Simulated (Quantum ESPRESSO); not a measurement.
## E(q) of MnRh from supercells

Wanted: E(q) of MnRh at simple fractions of a reciprocal vector.

Program: Quantum ESPRESSO 7.5. Level of theory: LDA; plane waves with GBRV 1.5 LDA potentials, no spin-orbit coupling, flat spiral in a supercell. Results are calculated unless marked as measured.

## 1. The starting structure

Symmetry: P4/mmm, No. 123, tetragonal system. Conventional cell: a = 2.779 Å, b = 2.779 Å, c = 3.560 Å, α = 90.00°, β = 90.00°, γ = 90.00°. Mn has 8 Rh at 2.65 Å and 4 Mn at 2.78 Å nearest. Nearest to Rh lie 8 Mn at 2.65 Å and 4 Rh at 2.78 Å. Farther neighbours are not listed.

The cell comes from the Crystallography Open Database.

## 2. Parallel moments, one cell

Contents of pw.in:

```
&CONTROL
  calculation = 'scf'
  prefix = 'pwscf'
  outdir = './tmp'
  pseudo_dir = './pseudo'
  disk_io = 'nowf'
/
&SYSTEM
  ibrav = 0
  nat = 2
  ntyp = 2
  ecutwfc = 34
  ecutrho = 238
  nbnd = 76
  occupations = 'smearing'
  smearing = 'fd'
  degauss = 0.00999582
  noncolin = .true.
  starting_magnetization(1) = 0.2333
  angle1(1) = 90
  angle2(1) = 0
  starting_magnetization(2) = 0
/
&ELECTRONS
  conv_thr = 2d-08
  electron_maxstep = 150
  mixing_beta = 0.3
/
ATOMIC_SPECIES
Mn     54.9380 mn_lda_v1.5.uspp.F.UPF
Rh    102.9055 rh_lda_v1.4.uspp.F.UPF
CELL_PARAMETERS bohr
   5.2514159583    0.0000000000    0.0000000000
   0.0000000000    5.2514159583    0.0000000000
   0.0000000000    0.0000000000    6.7274250037
ATOMIC_POSITIONS crystal
Mn      0.0000000000    0.0000000000    0.0000000000
Rh      0.5000000000    0.5000000000    0.5000000000
K_POINTS automatic
6 12 6 0 0 0
```

On the command line:

```
OMP_NUM_THREADS=1 mpirun -n 4 pw.x -nk 4 -in pw.in > pw.out
```

What it wrote:

```text
Program PWSCF v.7.5 starts

     Message from routine setup:
     using ibrav=0 with symmetry is DISCOURAGED, use correct ibrav instead

     K-points division:     npool     =       4
     Subspace diagonalization in iterative solution of the eigenvalue problem:

     G-vector sticks info
     --------------------
     sticks:   dense  smooth     PW     G-vecs:    dense   smooth      PW
     Sum         517     293    101                11469     5005    1011

     Using Slab Decomposition

     bravais-lattice index     =            0
     lattice parameter (alat)  =       5.2514  a.u.
     unit-cell volume          =     185.5247 (a.u.)^3
     number of atoms/cell      =            2
     number of atomic types    =            2
     number of electrons       =        30.00
     number of Kohn-Sham states=           76
     kinetic-energy cutoff     =      34.0000  Ry
     charge density cutoff     =     238.0000  Ry
     scf convergence threshold =      2.0E-08
     mixing beta               =       0.3000
     number of iterations used =            8  plain     mixing
     Exchange-correlation=  SLA  PZ   NOGX NOGC
                           (   1   1   0   0   0   0   0)
     Noncollinear calculation without spin-orbit

     celldm(1)=   5.251416  celldm(2)=   0.000000  celldm(3)=   0.000000
     celldm(4)=   0.000000  celldm(5)=   0.000000  celldm(6)=   0.000000

     crystal axes: (cart. coord. in units of alat)
               a(1) = (   1.000000   0.000000   0.000000 )
               a(2) = (   0.000000   1.000000   0.000000 )
               a(3) = (   0.000000   0.000000   1.281069 )

     reciprocal axes: (cart. coord. in units 2 pi/alat)
               b(1) = (  1.000000  0.000000  0.000000 )
               b(2) = (  0.000000  1.000000  0.000000 )
               b(3) = (  0.000000  0.000000  0.780598 )

     PseudoPot. # 1 for Mn read from file:
     mn_lda_v1.5.uspp.F.UPF
     Pseudo is Ultrasoft + core correction, Zval = 15.0
     Generated by new atomic code, or converted to UPF format
     Using radial grid of  859 points,  6 beta functions with:
                l(1) =   0
                l(2) =   0
                l(3) =   1
                l(4) =   1
                l(5) =   2
                l(6) =   2
     Q(r) pseudized with  8 coefficients,  rinner =    0.950   0.950   0.950
                                                       0.950   0.950

     PseudoPot. # 2 for Rh read from file:
     rh_lda_v1.4.uspp.F.UPF
     Pseudo is Ultrasoft + core correction, Zval = 15.0
     Generated by new atomic code, or converted to UPF format
     Using radial grid of  969 points,  7 beta functions with:
                l(1) =   0
                l(2) =   0
                l(3) =   1
                l(4) =   1
                l(5) =   2
                l(6) =   2
                l(7) =   2
     Q(r) pseudized with  8 coefficients,  rinner =    1.200   1.200   1.200
                                                       1.200   1.200

     atomic species   valence    mass     pseudopotential
     Mn               15.00    54.93800     Mn( 1.00)
     Rh               15.00   102.90550     Rh( 1.00)

      8 Sym. Ops., with inversion, found

   Cartesian axes

     site n.     atom                  positions (alat units)
         1        Mn     tau(   1) = (   0.0000000   0.0000000   0.0000000  )
         2        Rh     tau(   2) = (   0.5000000   0.5000000   0.6405344  )

     number of k points=   160  Fermi-Dirac smearing, width (Ry)=  0.0100

     Number of k-points >= 100: set verbosity='high' to print them.

     Dense  grid:    11469 G-vectors     FFT dimensions: (  25,  25,  36)

     Smooth grid:     5005 G-vectors     FFT dimensions: (  20,  20,  25)

     Check: negative core charge=   -0.000021
     Generating pointlists ...
     new r_m :   0.3936 (alat units)  2.0668 (a.u.) for type    1
     new r_m :   0.3936 (alat units)  2.0668 (a.u.) for type    2

     Initial potential from superposition of free atoms

     starting charge      28.9999, renormalised to      30.0000

     negative rho (up, down):  5.267E-02 0.000E+00

 ==============================================================================
     atom number    1 relative position :    0.0000   0.0000   0.0000
     charge :    13.858800  (integrated on a sphere of radius 0.394)
     magnetization :          3.165837    0.000000    0.000000
     magnetization/charge:    0.228435    0.000000    0.000000
     polar coord.: r, theta, phi [deg] :     3.165837   90.000000    0.000000

 ==============================================================================

 ==============================================================================
     atom number    2 relative position :    0.5000   0.5000   0.6405
     charge :    13.456795  (integrated on a sphere of radius 0.394)
     magnetization :          0.064594    0.000000    0.000000
     magnetization/charge:    0.004800    0.000000    0.000000
     polar coord.: r, theta, phi [deg] :     0.064594   90.000000    0.000000

 ==============================================================================
     Starting wfcs are   50 randomized atomic wfcs +   26 random wfcs

     Self-consistent Calculation

     iteration #  1     ecut=    34.00 Ry     beta= 0.30
     Davidson diagonalization with overlap
     ethr =  1.00E-02,  avg # of iterations =  6.3

     negative rho (up, down):  5.321E-02 0.000E+00

     total energy              =    -382.05729691 Ry
     estimated scf accuracy    <       2.29321314 Ry

     total magnetization       =     2.14    -0.00    -0.00 Bohr mag/cell
     absolute magnetization    =     2.26 Bohr mag/cell

     iteration #  2     ecut=    34.00 Ry     beta= 0.30
     Davidson diagonalization with overlap
     ethr =  7.64E-03,  avg # of iterations =  1.4

     negative rho (up, down):  5.386E-02 0.000E+00

     total energy              =    -381.72045685 Ry
     estimated scf accuracy    <       6.20724764 Ry

     total magnetization       =     1.44     0.00     0.00 Bohr mag/cell
     absolute magnetization    =     1.63 Bohr mag/cell

     iteration #  3     ecut=    34.00 Ry     beta= 0.30
     Davidson diagonalization with overlap
     ethr =  7.64E-03,  avg # of iterations =  1.0

     negative rho (up, down):  5.390E-02 0.000E+00

     total energy              =    -382.45424398 Ry
     estimated scf accuracy    <       1.42558181 Ry

     total magnetization       =     2.86    -0.00    -0.00 Bohr mag/cell
     absolute magnetization    =     2.87 Bohr mag/cell

     [... further iterations left out ...]

     iteration # 11     ecut=    34.00 Ry     beta= 0.30
     Davidson diagonalization with overlap
     ethr =  3.93E-07,  avg # of iterations =  1.4

     negative rho (up, down):  5.370E-02 0.000E+00

     total energy              =    -382.50615772 Ry
     estimated scf accuracy    <       0.00002386 Ry

     total magnetization       =     3.11     0.00     0.00 Bohr mag/cell
     absolute magnetization    =     3.19 Bohr mag/cell

     iteration # 12     ecut=    34.00 Ry     beta= 0.30
     Davidson diagonalization with overlap
     ethr =  7.95E-08,  avg # of iterations =  1.2

     negative rho (up, down):  5.370E-02 0.000E+00

     total energy              =    -382.50616274 Ry
     estimated scf accuracy    <       0.00000056 Ry

     total magnetization       =     3.12     0.00    -0.00 Bohr mag/cell
     absolute magnetization    =     3.20 Bohr mag/cell

     iteration # 13     ecut=    34.00 Ry     beta= 0.30
     Davidson diagonalization with overlap
     ethr =  1.86E-09,  avg # of iterations =  1.1

     negative rho (up, down):  5.370E-02 0.000E+00

     total energy              =    -382.50616284 Ry
     estimated scf accuracy    <       0.00000004 Ry

     total magnetization       =     3.12     0.00    -0.00 Bohr mag/cell
     absolute magnetization    =     3.20 Bohr mag/cell

     iteration # 14     ecut=    34.00 Ry     beta= 0.30
     Davidson diagonalization with overlap
     ethr =  1.38E-10,  avg # of iterations =  2.1

     negative rho (up, down):  5.370E-02 0.000E+00

 ==============================================================================
     atom number    1 relative position :    0.0000   0.0000   0.0000
     charge :    13.565024  (integrated on a sphere of radius 0.394)
     magnetization :          2.932799   -0.000000    0.000000
     magnetization/charge:    0.216203   -0.000000    0.000000
     polar coord.: r, theta, phi [deg] :     2.932799   90.000000   -0.000000

 ==============================================================================

 ==============================================================================
     atom number    2 relative position :    0.5000   0.5000   0.6405
     charge :    13.090480  (integrated on a sphere of radius 0.394)
     magnetization :          0.099482    0.000000    0.000000
     magnetization/charge:    0.007600    0.000000    0.000000
     polar coord.: r, theta, phi [deg] :     0.099482   90.000000    0.000000

 ==============================================================================

     End of self-consistent calculation

     Number of k-points >= 100: set verbosity='high' to print the bands.

     the Fermi energy is    18.0001 ev

!    total energy              =    -382.50616295 Ry
     estimated scf accuracy    <          5.3E-09 Ry
     smearing contrib. (-TS)   =      -0.01305189 Ry
     internal energy E=F+TS    =    -382.49311106 Ry

     The total energy is F=E-TS. E is the sum of the following terms:
     one-electron contribution =    -119.38689044 Ry
     hartree contribution      =      80.00207559 Ry
     xc contribution           =     -56.01041659 Ry
     ewald contribution        =    -287.09787963 Ry

     total magnetization       =     3.12    -0.00     0.00 Bohr mag/cell
     absolute magnetization    =     3.20 Bohr mag/cell

     convergence has been achieved in  14 iterations

=------------------------------------------------------------------------------=
   JOB DONE.
=------------------------------------------------------------------------------=
```

Wall time 63 s (4 MPI ranks of Arm Neoverse V2, shared host); peak memory 0.52 GiB.

Spin moment in the atom's sphere by atom:

```
atom  x (μB)  y (μB)  z (μB)  size
 Mn1    2.93    0.00    0.00  2.93
 Rh2    0.10    0.00    0.00  0.10
```

This step gave:

```yaml
smearing_term_ts: 0.1776 eV
magnetization: 3.123, 0, 0 μB
absolute_magnetization: 3.204 μB
final_state: ferromagnetic
```

## 3. One turn in 2 cells along the input cell's b

Neighbouring cells are turned by 180° in the xy plane; the cell holds 4 atoms.

Contents of pw.in:

```
&CONTROL
  calculation = 'scf'
  prefix = 'pwscf'
  outdir = './tmp'
  pseudo_dir = './pseudo'
  disk_io = 'nowf'
/
&SYSTEM
  ibrav = 0
  nat = 4
  ntyp = 4
  ecutwfc = 34
  ecutrho = 238
  nbnd = 110
  occupations = 'smearing'
  smearing = 'fd'
  degauss = 0.00999582
  noncolin = .true.
  starting_magnetization(1) = 0.2333
  angle1(1) = 90
  angle2(1) = 0
  starting_magnetization(2) = 0.2333
  angle1(2) = 90
  angle2(2) = 180
  starting_magnetization(3) = 0
  starting_magnetization(4) = 0
/
&ELECTRONS
  conv_thr = 4d-08
  electron_maxstep = 150
  mixing_beta = 0.3
/
ATOMIC_SPECIES
Mn1    54.9380 mn_lda_v1.5.uspp.F.UPF
Mn2    54.9380 mn_lda_v1.5.uspp.F.UPF
Rh1   102.9055 rh_lda_v1.4.uspp.F.UPF
Rh2   102.9055 rh_lda_v1.4.uspp.F.UPF
CELL_PARAMETERS bohr
   5.2514159583    0.0000000000    0.0000000000
   0.0000000000   10.5028319166    0.0000000000
   0.0000000000    0.0000000000    6.7274250037
ATOMIC_POSITIONS crystal
Mn1     0.0000000000    0.0000000000    0.0000000000
Mn2     0.0000000000    0.5000000000    0.0000000000
Rh1     0.5000000000    0.2500000000    0.5000000000
Rh2     0.5000000000    0.7500000000    0.5000000000
K_POINTS automatic
6 6 6 0 0 0
```

What it wrote:

```text
     [... lines left out ...]
Program PWSCF v.7.5 starts
     [... lines left out ...]
     number of atoms/cell      =            4
     [... lines left out ...]
     number of electrons       =        60.00
     number of Kohn-Sham states=          110
     kinetic-energy cutoff     =      34.0000  Ry
     charge density cutoff     =     238.0000  Ry
     scf convergence threshold =      4.0E-08
     [... lines left out ...]
     Noncollinear calculation without spin-orbit
     [... lines left out ...]
      4 Sym. Ops. (no inversion) found
     [... lines left out ...]
     number of k points=    96  Fermi-Dirac smearing, width (Ry)=  0.0100
     [... lines left out ...]
     iteration # 15     ecut=    34.00 Ry     beta= 0.30
     [... lines left out ...]
     atom number    1 relative position :    0.0000   0.0000   0.0000
     [... lines left out ...]
     magnetization :          2.967171    0.000000   -0.000000
     [... lines left out ...]
     atom number    2 relative position :    0.0000   1.0000   0.0000
     [... lines left out ...]
     magnetization :         -2.967155   -0.000000    0.000000
     [... lines left out ...]
     atom number    3 relative position :    0.5000   0.5000   0.6405
     [... lines left out ...]
     magnetization :          0.000003    0.000000   -0.000000
     [... lines left out ...]
     atom number    4 relative position :    0.5000   1.5000   0.6405
     [... lines left out ...]
     magnetization :          0.000003   -0.000000   -0.000000
     [... lines left out ...]
     the Fermi energy is    17.9304 ev
!    total energy              =    -765.03211311 Ry
     estimated scf accuracy    <       0.00000001 Ry
     smearing contrib. (-TS)   =      -0.02256655 Ry
     [... lines left out ...]
     total magnetization       =     0.00     0.00     0.00 Bohr mag/cell
     absolute magnetization    =     6.35 Bohr mag/cell
     convergence has been achieved in  15 iterations
```

It took 2.4 min on 4 MPI ranks; peak memory 0.84 GiB.

Spin moment in the atom's sphere by atom:

```
atom  x (μB)  y (μB)  z (μB)  size
 Mn1    2.97    0.00    0.00  2.97
 Mn2   -2.97    0.00    0.00  2.97
 Rh3    0.00    0.00    0.00  0.00
 Rh4    0.00    0.00    0.00  0.00
```

Read from the output:

* smearing term TS: 0.3070 eV
* magnetization: 0, 0, 0 μB
* absolute magnetization: 6.351 μB
* final state: antiferromagnetic

## 4. One turn in 3 cells along the input cell's b

Neighbouring cells are turned by 120° in the xy plane; the cell holds 6 atoms.

Contents of pw.in:

```
&CONTROL
  calculation = 'scf'
  prefix = 'pwscf'
  outdir = './tmp'
  pseudo_dir = './pseudo'
  disk_io = 'nowf'
/
&SYSTEM
  ibrav = 0
  nat = 6
  ntyp = 6
  ecutwfc = 34
  ecutrho = 238
  nbnd = 146
  occupations = 'smearing'
  smearing = 'fd'
  degauss = 0.00999582
  noncolin = .true.
  starting_magnetization(1) = 0.2333
  angle1(1) = 90
  angle2(1) = 0
  starting_magnetization(2) = 0.2333
  angle1(2) = 90
  angle2(2) = 120
  starting_magnetization(3) = 0.2333
  angle1(3) = 90
  angle2(3) = -120
  starting_magnetization(4) = 0
  starting_magnetization(5) = 0
  starting_magnetization(6) = 0
/
&ELECTRONS
  conv_thr = 6d-08
  electron_maxstep = 150
  mixing_beta = 0.3
/
ATOMIC_SPECIES
Mn1    54.9380 mn_lda_v1.5.uspp.F.UPF
Mn2    54.9380 mn_lda_v1.5.uspp.F.UPF
Mn3    54.9380 mn_lda_v1.5.uspp.F.UPF
Rh1   102.9055 rh_lda_v1.4.uspp.F.UPF
Rh2   102.9055 rh_lda_v1.4.uspp.F.UPF
Rh3   102.9055 rh_lda_v1.4.uspp.F.UPF
CELL_PARAMETERS bohr
   5.2514159583    0.0000000000    0.0000000000
   0.0000000000   15.7542478749    0.0000000000
   0.0000000000    0.0000000000    6.7274250037
ATOMIC_POSITIONS crystal
Mn1     0.0000000000    0.0000000000    0.0000000000
Mn2     0.0000000000    0.3333333333    0.0000000000
Mn3     0.0000000000    0.6666666667    0.0000000000
Rh1     0.5000000000    0.1666666667    0.5000000000
Rh2     0.5000000000    0.5000000000    0.5000000000
Rh3     0.5000000000    0.8333333333    0.5000000000
K_POINTS automatic
6 4 6 0 0 0
```

What it wrote:

```text
     [... lines left out ...]
Program PWSCF v.7.5 starts
     [... lines left out ...]
     number of atoms/cell      =            6
     [... lines left out ...]
     number of electrons       =        90.00
     number of Kohn-Sham states=          146
     kinetic-energy cutoff     =      34.0000  Ry
     charge density cutoff     =     238.0000  Ry
     scf convergence threshold =      6.0E-08
     [... lines left out ...]
     Noncollinear calculation without spin-orbit
     [... lines left out ...]
      2 Sym. Ops. (no inversion) found
     [... lines left out ...]
     number of k points=    84  Fermi-Dirac smearing, width (Ry)=  0.0100
     [... lines left out ...]
     iteration # 21     ecut=    34.00 Ry     beta= 0.30
     [... lines left out ...]
     atom number    1 relative position :    0.0000   0.0000   0.0000
     [... lines left out ...]
     magnetization :          3.009691   -0.000208    0.000000
     [... lines left out ...]
     atom number    2 relative position :    0.0000   1.0000   0.0000
     [... lines left out ...]
     magnetization :         -1.504794    2.606222    0.000000
     [... lines left out ...]
     atom number    3 relative position :    0.0000   2.0000   0.0000
     [... lines left out ...]
     magnetization :         -1.504696   -2.606457    0.000000
     [... lines left out ...]
     atom number    4 relative position :    0.5000   0.5000   0.6405
     [... lines left out ...]
     magnetization :          0.023025    0.039867   -0.000000
     [... lines left out ...]
     atom number    5 relative position :    0.5000   1.5000   0.6405
     [... lines left out ...]
     magnetization :         -0.046046   -0.000000    0.000000
     [... lines left out ...]
     atom number    6 relative position :    0.5000   2.5000   0.6405
     [... lines left out ...]
     magnetization :          0.023039   -0.039892   -0.000000
     [... lines left out ...]
     the Fermi energy is    17.9569 ev
!    total energy              =   -1147.54551507 Ry
     estimated scf accuracy    <       0.00000004 Ry
     smearing contrib. (-TS)   =      -0.03162201 Ry
     [... lines left out ...]
     total magnetization       =     0.00    -0.00    -0.00 Bohr mag/cell
     absolute magnetization    =     9.84 Bohr mag/cell
     convergence has been achieved in  21 iterations
```

The job ended after 6.9 min (4 MPI ranks; peak memory 1.4 GiB; 27 min of CPU time).

Spin moment in the atom's sphere by atom:

```
atom  x (μB)  y (μB)  z (μB)  size
 Mn1    3.01    0.00    0.00  3.01
 Mn2   -1.50    2.61    0.00  3.01
 Mn3   -1.50   -2.61    0.00  3.01
 Rh4    0.02    0.04    0.00  0.05
 Rh5   -0.05    0.00    0.00  0.05
 Rh6    0.02   -0.04    0.00  0.05
```

This step gave:

```
smearing term TS       : 0.4302 eV
magnetization          : 0, 0, 0 μB
absolute magnetization : 9.844 μB
final state            : non-collinear
```

[end of part 1 of 2]

[Logs and program files are shortened in this print: banners, set-up blocks, solver, clock and traceback lines can be left out without a mark of their own.]

[Logs are printed without paths, hosts, clocks, repeated set-up lines and the standing remarks that a program may print on its own settings, such as how far it seeks lower states.]

[Hosts, paths, dates, database ids (printed as entryN), source tags and the programs' standing remarks are cut or masked in the printed files.]

[Where a cell is said to come from a database of computed structures, the database is the Materials Project.]
